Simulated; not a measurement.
# TaSe2 (P6_3/mmc): from the cell to its phonons, part 2 of 2

Wanted: vibrations and spectra of TaSe2 (P6_3/mmc); the cell is already relaxed. After the zone centre comes a 3×3×1 q mesh on a 12×12×4 k mesh.

DFT PBEsol, scalar-relativistic, plane waves, PAW; PAW set soft_1.

So far. Step 2 (Linear response at the zone centre): Before it was imposed, the acoustic sum rule was missed by 5.4e-5 eV/Å². Small misses are needed for a sound result but don't prove that mesh and cutoff are converged. The lowest optical mode is real, 20.9 cm⁻¹.

## (3) Phonons on a q mesh (continued)

Frequencies (cm⁻¹) solved at each irreducible wavevector; negative means imaginary. Frequencies by wavevector, by row:

```tsv
q in reciprocal lattice units	star	mode 1	mode 2	mode 3	mode 4	mode 16	mode 17	mode 18
0 0 0	1	0	0	0	20.9	233.3	243.3	266.6
0 0.3333 0	6	-59	-40.2	62.8	69.9	224	231.1	234
0.3333 0.3333 0	2	65.9	65.9	90.1	93.6	193.2	240.2	240.2
```

Interpolated from a 3×3×1 q mesh. Phonon branches along the path, in cm⁻¹:

```tsv
point	branch 1	branch 2	branch 3	branch 4	branch 15	branch 16	branch 17	branch 18
Γ	0	0	0	21	228	233	243	267
halfway	-17	35	45	52	225	230	234	239
M	-76	-71	83	87	214	214	233	235
halfway	-31	-17	88	88	206	207	236	238
K	66	66	90	94	193	193	240	240
halfway	-12	6	56	57	219	231	231	234
Γ	0	0	0	21	228	233	243	267
halfway	8	8	12	19	228	230	249	264
A	15	15	15	15	228	228	257	257
halfway	21	21	49	49	228	228	236	236
L	-74	-74	86	86	214	214	234	234
halfway	-25	-25	88	88	207	207	237	237
H	66	66	92	92	192	192	240	240
halfway	-7	-7	56	56	223	223	234	234
A	15	15	15	15	228	228	257	257
jump to L	-74	-74	86	86	214	214	234	234
halfway	-76	-72	84	87	214	214	234	235
M	-76	-71	83	87	214	214	233	235
jump to K	66	66	90	94	193	193	240	240
halfway	66	66	91	93	193	193	240	240
H	66	66	92	92	192	192	240	240
```

Tetrahedra on a 21×21×5 mesh, mean over bins of 5 cm-1. Interpolated from a 3×3×1 q mesh. Table of phonon density of states by wavenumber; read off at these points:

```tsv
wavenumber (cm⁻¹)	phonon density of states (1/cm⁻¹/cell)
-78	6.5e-4
-68	0.0181
-58	0.0173
-48	0.0174
-42	0.0164
-32	0.0140
-22	0.0169
-12	0.0101
-2	0.00863
8	0.0104
18	0.0204
28	0.0513
32	0.0556
42	0.0392
52	0.0409
62	0.0463
72	0.0516
82	0.0912
88	0.116
92	0.0520
98	0.0303
108	0.0263
118	0.00976
128	0
138	0.0217
148	0.0359
158	0.101
162	0.173
168	0.199
172	0.106
182	0.168
188	0.269
192	0.136
202	0.122
212	0.0941
222	0.0330
232	0.218
238	0.166
248	0.0150
258	0.00788
268	3.3e-4
```

The partial phonon density of states has structure finer than the step of the table below, so its rows give means over 10 cm⁻¹, whole bins alone (the curve runs from -86.2 to 285 cm⁻¹). Peaks (cm⁻¹: height): Se 86.4: 0.0306, 165.7: 0.164, 186.7: 0.221, 233.3: 0.171; Ta -55.8: 0.0185, -27.9: 0.018, 32.8: 0.0419, 86.4: 0.0778, 163.4: 0.0266, 212.3: 0.0248, 235.6: 0.0451.

Phonopy on the run's constants, 19x19x5 mesh, Gaussian sigma 2.6 cm-1. Interpolated from a 3×3×1 q mesh. Table of partial phonon density of states by wavenumber; means over each step; values in 1/cm⁻¹/cell:

```tsv
wavenumber (cm⁻¹)	Se	Ta
-80	4.4e-4	0.00153
-70	0.00334	0.0120
-60	0.00384	0.0145
-50	0.00316	0.0124
-40	0.00321	0.0130
-30	0.00433	0.0175
-20	0.00309	0.0120
-10	7.4e-4	0.00286
0	5.0e-4	0.00121
10	0.00373	0.00850
20	0.00974	0.0172
30	0.0197	0.0348
40	0.0156	0.0284
50	0.0136	0.0247
60	0.0149	0.0293
70	0.0167	0.0329
80	0.0236	0.0542
90	0.0221	0.0581
100	0.00773	0.0227
110	0.00652	0.0187
120	0.00192	0.00494
130	0.00235	9.7e-6
140	0.0252	8.7e-5
150	0.0418	0.00133
160	0.116	0.0195
170	0.135	0.0171
180	0.136	0.0131
190	0.178	0.0136
200	0.106	0.0158
210	0.0570	0.0212
220	0.0303	0.0156
230	0.105	0.0275
240	0.0773	0.0253
250	0.00820	0.00534
260	0.00356	0.00259
270	4.0e-4	3.1e-4
```

Symmetry leaves 3 wavevectors to solve. The lowest mode among them, the acoustic zeros apart, lies at q = (0, 0.333, 0) and is imaginary, 59.0i cm⁻¹, so the energy falls along it. Between them the interpolated path dips to 76i cm⁻¹.

## (4) Isotope substitution

An isotope changes the mass and not the force constants, so no new electronic calculation is needed; the shifts show which modes move this element.

The same force constants with the mass of Se changed from 78.971 to 81.917 u (phonopy, no LO-TO term). Both lists are sorted by frequency; levels can cross, so a row need not hold one and the same mode. Modes under 3 cm⁻¹ are left out. Isotope shifts, by row, the first 40 of 51 rows:

```tsv
q	rank	natural mass (cm⁻¹)	changed mass (cm⁻¹)
0 0 0	4	20.9	20.72
0 0 0	5	20.9	20.72
0 0 0	6	31.63	31.37
0 0 0	7	134.9	132.4
0 0 0	8	134.9	132.4
0 0 0	9	136.6	134.2
0 0 0	10	136.6	134.2
0 0 0	11	204.9	202.9
0 0 0	12	204.9	202.9
0 0 0	13	207.3	205.3
0 0 0	14	207.3	205.3
0 0 0	15	228.3	224.2
0 0 0	16	233.3	229
0 0 0	17	243.3	241
0 0 0	18	266.6	263.9
0 0.3333 0	1	-59.02	-58.81
0 0.3333 0	2	-40.19	-40.05
0 0.3333 0	3	62.74	62.29
0 0.3333 0	4	69.86	69.45
0 0.3333 0	5	70.69	70.2
0 0.3333 0	6	74.8	74.36
0 0.3333 0	7	159.2	156.3
0 0.3333 0	8	160.7	158.6
0 0.3333 0	9	161.5	158.7
0 0.3333 0	10	163.5	161.6
0 0.3333 0	11	183.8	180.5
0 0.3333 0	12	189.3	185.9
0 0.3333 0	13	190.1	186.8
0 0.3333 0	14	191.8	188.5
0 0.3333 0	15	215.5	213.1
0 0.3333 0	16	224	221.5
0 0.3333 0	17	231.1	227.6
0 0.3333 0	18	234	230.5
0.3333 0.3333 0	1	65.91	65.75
0.3333 0.3333 0	2	65.91	65.76
0.3333 0.3333 0	3	90.06	89.64
0.3333 0.3333 0	4	93.63	93.19
0.3333 0.3333 0	5	117	116.4
0.3333 0.3333 0	6	117	116.4
0.3333 0.3333 0	7	182.3	179
```

A mode of this element alone would shift by -1.81 %. The highest zone-centre frequency without the field goes from 266.6 to 263.9 cm⁻¹ (-1.0 %). The product of the frequency ratios over all optical modes at Γ is 0.823; the product rule, (m/m′)^(3k/2) (M′/M)^(3/2) with k = 4 such atoms and M the mass of the cell, gives 0.824.

## (5) Summary of results

```yaml
space_group_within_0p01_a: P6_3/mmc
volume_per_atom: 21.3 Å³
electronic_character: no gap on this mesh
highest_optical_mode_at_the_zone_centre_no_lo_to_term: 267 cm⁻¹
lowest_optical_zone_centre_mode: 20.9 cm⁻¹
lowest_mode_on_the_q_mesh_acoustic_modes_at_gamma_apart: -59.0 cm⁻¹
highest_frequency_on_the_path_or_at_a_solved_wavevector: 267 cm⁻¹
imaginary_modes_on_the_3x3x1_q_mesh: yes
```

Modes are clearly imaginary (beyond 10i cm⁻¹) at 1 of the 3 irreducible wavevectors, most at q = (0, 0.333, 0) (59.0i cm⁻¹), so this structure is not a minimum of the energy. The optical modes at Γ span 21 to 267 cm⁻¹. Magnetic starts were tried first and their moments did not last, so the runs shown are non-magnetic; if the real compound is magnetic, its cell and modes can differ much. With no gap, or one that is small against the smearing, the frequencies hang on the k mesh and the smearing, most of all near Kohn anomalies. Spin-orbit coupling is left out, which can matter for the heavy elements here. The PAW files were made for PBE and serve the other functionals too. These are harmonic frequencies at zero temperature: anharmonic shifts, linewidths and thermal expansion are left out.

Computed beside measured:

| quantity | measured | PBEsol, PAW; PAW set soft_1 |
| --- | --- | --- |
| Raman mode, E2g(1), in-plane Ta-Se … (cm⁻¹) | 209 | 205 (-2.0 %) |
| Raman mode, A1g, out-of-plane Se … (cm⁻¹) | 236 | 233 (-1.2 %) |

Measured values from arxiv:1505.00748 (2015).

**Verdict.** The Raman mode is off by -2.0 %: good agreement. The Raman mode is off by -1.2 %: good agreement. The grades are ours: good and fair within 3 and 7 % for the Raman mode. For Raman mode the calculation has a static lattice, without zero-point motion or thermal motion (measured at up to 300 K).

Cost of the run (DFPT phonons, PBEsol, TaSe2, 6 atoms, k-mesh 12×12×4, cutoff 420 eV, q-mesh 3×3×1): 7.2 s of wall time on 1 × NVIDIA GB200 (shared by up to 2 runs) with 16 threads of Arm Neoverse V2, shared host.

[Logs are printed without paths, hosts, clocks, repeated set-up lines and the standing remarks that a program may print on its own settings, such as how far it seeks lower states.]

[Hosts, paths, dates, database ids (printed as entryN), source tags and the programs' standing remarks are cut or masked in the printed files.]
